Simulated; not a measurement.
# CaS (Oldhamite, Fm-3m): converging a phonon calculation, part 2 of 2

Aim: how dense must the meshes and how high the cutoff be for the phonons of CaS (Oldhamite, Fm-3m)?

DFT PBE, scalar-relativistic, plane waves, PAW; PAW set soft_1.

So far. Step 11 (Another k mesh, q mesh 2×2×2): The highest optical mode at the zone centre (no LO-TO term) is 214.7 cm⁻¹, +0.0 cm⁻¹ against the base run. Step 12 (Another k mesh, k-mesh 12×12×12, q mesh 2×2×2): The highest optical mode at the zone centre (no LO-TO term) is 214.8 cm⁻¹, +0.0 cm⁻¹ against the base run. The relaxed cell has a = 5.712 Å (conventional setting).

The database entry behind the starting cell differs from later determinations by our own check (0.1 to 0.3 % short, probably kX units), so it need not match the best structure at ambient conditions.

### Step 13. Comparing the runs (continued)

The runs together. The phonon density of states by wavenumber; read off at these points; values in 1/cm⁻¹/cell:

```tsv
wavenumber (cm⁻¹)	6×6×6	8×8×8	12×12×12
2	0	0	0
18	9.0e-5	9.0e-5	9.0e-5
32	4.5e-4	4.5e-4	4.5e-4
52	0.00134	0.00135	0.00135
68	0.0025	0.0025	0.0025
82	0.00428	0.00429	0.00429
98	0.00735	0.00735	0.00736
112	0.0140	0.0140	0.0140
132	0.0357	0.0356	0.0356
142	0.0534	0.0533	0.0532
148	0.0377	0.0379	0.0379
162	0.0198	0.0199	0.0199
178	0.0177	0.0175	0.0175
188	0.0571	0.0570	0.0571
192	0.0410	0.0413	0.0413
208	0.0449	0.0446	0.0445
222	0.0650	0.0650	0.0651
228	0.0478	0.0482	0.0482
232	0.0590	0.0597	0.0597
242	0.0382	0.0396	0.0398
258	0.0111	0.0111	0.0111
272	0.00964	0.00964	0.00964
288	0.00749	0.00749	0.00749
308	0.00544	0.00544	0.00544
322	0.0036	0.00361	0.00362
338	0	0	1.0e-5
```

The runs together, line C_V. C_V, 6×6×6 = 8×8×8 = 12×12×12 against temperature:

```tsv
temperature (K)	C_V, 6×6×6 = 8×8×8 = 12×12×12 (J/mol-atom/K)
0	0
50	4.31
100	13.9
150	18.8
200	21.2
250	22.4
300	23.2
350	23.6
400	23.9
450	24.1
500	24.3
550	24.4
600	24.5
650	24.5
700	24.6
750	24.6
800	24.7
850	24.7
900	24.7
950	24.8
1000	24.8
```

### Step 14. Another cutoff, cutoff 170 eV, q mesh 2×2×2

The cutoff is set to 170 eV on a small fixed q mesh.

input.yaml

```yaml
crystal:
  lattice:
    - [0.0, 2.8559400276, 2.8559400276]
    - [2.8559400276, 0.0, 2.8559400276]
    - [2.8559400276, 2.8559400276, 0.0]
  atoms:
    - { symbol: Ca, position: [0.0, 0.0, 0.0] }
    - { symbol: S, position: [0.5, 0.5, 0.5] }
kpoints:
  mp_grid: { grid: [8, 8, 8] }
hamiltonian:
  xc: pbe
  pseudopotentials: { kind: paw, paw: { folder: soft_1 } }
scf:
  occupations: { method: fixed }
output:
  eigenvalues: true
phonons:
  method: dfpt
  qmesh: [2, 2, 2]
  temperatures: { t_max: 1000, t_step: 50 }
  qpath:
    path:
      - [[0.0, 0.0, 0.0], [0.5, 0.0, 0.5], [0.625, 0.25, 0.625]]
      - [[0.375, 0.375, 0.75], [0.0, 0.0, 0.0], [0.5, 0.5, 0.5], [0.5, 0.25, 0.75], [0.5, 0.0, 0.5]]
    npoints: 10
basis:
  ecutwfc: 170
```

The run is started by

```
$ dft run input.yaml --threads 4 --pin off --max-ram 10240MiB --backend cpu --events-out ev --progress --plain --runs-dir out
```

The job ended after 4.8 s (4 threads of Arm Neoverse V1, shared host; peak memory 0.39 GiB).

The run finished; it serves as a test, and its numbers are not taken as the result.

### Step 15. Another cutoff, cutoff 230 eV, q mesh 2×2×2

The cutoff is set to 230 eV on a small fixed q mesh.

Edit input.yaml of step 14 so:

```diff
@@ -27,2 +27,2 @@
 basis:
-  ecutwfc: 170
+  ecutwfc: 230
```

The job ended after 6.4 s (4 threads; peak memory 0.43 GiB).

The run finished; it serves as a test, and its numbers are not taken as the result.

### Step 16. Another cutoff, cutoff 290 eV, q mesh 2×2×2

The cutoff is set to 290 eV on a small fixed q mesh.

Edit input.yaml of step 15 so:

```diff
@@ -27,2 +27,2 @@
 basis:
-  ecutwfc: 230
+  ecutwfc: 290
```

Run time: 7.3 s. Hardware: 4 threads; peak memory 0.47 GiB.

The run finished; it serves as a test, and its numbers are not taken as the result.

### Step 17. Another cutoff, cutoff 360 eV, q mesh 2×2×2

The cutoff is set to 360 eV on a small fixed q mesh.

Edit input.yaml of step 16 so:

```diff
@@ -27,2 +27,2 @@
 basis:
-  ecutwfc: 290
+  ecutwfc: 360
```

Run time: 11 s. Hardware: 4 threads; peak memory 0.47 GiB.

The highest optical mode at the zone centre (no LO-TO term) is 214.7 cm⁻¹, +0.0 cm⁻¹ against the base run.

### Step 18. Another cutoff, cutoff 550 eV, q mesh 2×2×2

The cutoff is set to 550 eV on a small fixed q mesh.

Edit input.yaml of step 17 so:

```diff
@@ -27,2 +27,2 @@
 basis:
-  ecutwfc: 360
+  ecutwfc: 550
```

Wall time 19 s (4 threads); peak memory 0.6 GiB.

The highest optical mode at the zone centre (no LO-TO term) is 214.7 cm⁻¹, +0.0 cm⁻¹ against the base run.

### Step 19. Summary of results

| Item | Value |
| --- | --- |
| mean frequency, q mesh 2×2×2 | 192 cm⁻¹ |
| mean frequency, q mesh 3×3×3 | 192 cm⁻¹ |
| mean frequency, q mesh 6×6×6 | 192 cm⁻¹ |
| highest optical mode at the zone centre (no LO-TO term), k-mesh 2×2×2 | 61.0 cm⁻¹ |
| highest optical mode at the zone centre (no LO-TO term), k-mesh 4×4×4 | 211 cm⁻¹ |
| highest optical mode at the zone centre (no LO-TO term), k-mesh 6×6×6 | 214 cm⁻¹ |
| highest optical mode at the zone centre (no LO-TO term), k-mesh 8×8×8 | 215 cm⁻¹ |
| highest optical mode at the zone centre (no LO-TO term), k-mesh 12×12×12 | 215 cm⁻¹ |
| highest optical mode at the zone centre (no LO-TO term), cutoff 170 eV | 216 cm⁻¹ |
| highest optical mode at the zone centre (no LO-TO term), cutoff 230 eV | 223 cm⁻¹ |
| highest optical mode at the zone centre (no LO-TO term), cutoff 290 eV | 214 cm⁻¹ |
| highest optical mode at the zone centre (no LO-TO term), cutoff 360 eV | 215 cm⁻¹ |
| highest optical mode at the zone centre (no LO-TO term), cutoff 550 eV | 215 cm⁻¹ |

Over the whole q mesh series, coarse runs included, the mean frequency runs from 191.6 to 191.8 cm⁻¹; from 2×2×2 on it stays within 0.2 cm⁻¹ of the finest run (6×6×6), against a tolerance of 1.9. The k mesh changes along this series too, so part of the change is its. Over the whole k mesh series, coarse runs included, the lowest mode on the q mesh (acoustic modes at Γ apart) runs from -10.9 to 119.6 cm⁻¹; from 6×6×6 on all solved modes stay within 0.3 cm⁻¹ of the finest run (12×12×12), against a tolerance of 2.7. Over the whole cutoff series, coarse runs included, the lowest mode on the q mesh (acoustic modes at Γ apart) runs from 106.5 to 121.1 cm⁻¹; from 290 eV on all solved modes stay within 0.5 cm⁻¹ of the finest run (550 eV), against a tolerance of 2.7. All runs share the cell relaxed at the base settings, which is not exactly at rest under another k mesh or cutoff. These are harmonic frequencies at zero temperature: anharmonic shifts, linewidths and thermal expansion are left out.

[Logs are printed without paths, hosts, clocks, repeated set-up lines and the standing remarks that a program may print on its own settings, such as how far it seeks lower states.]

[Hosts, paths, dates, database ids (printed as entryN), source tags and the programs' standing remarks are cut or masked in the printed files.]
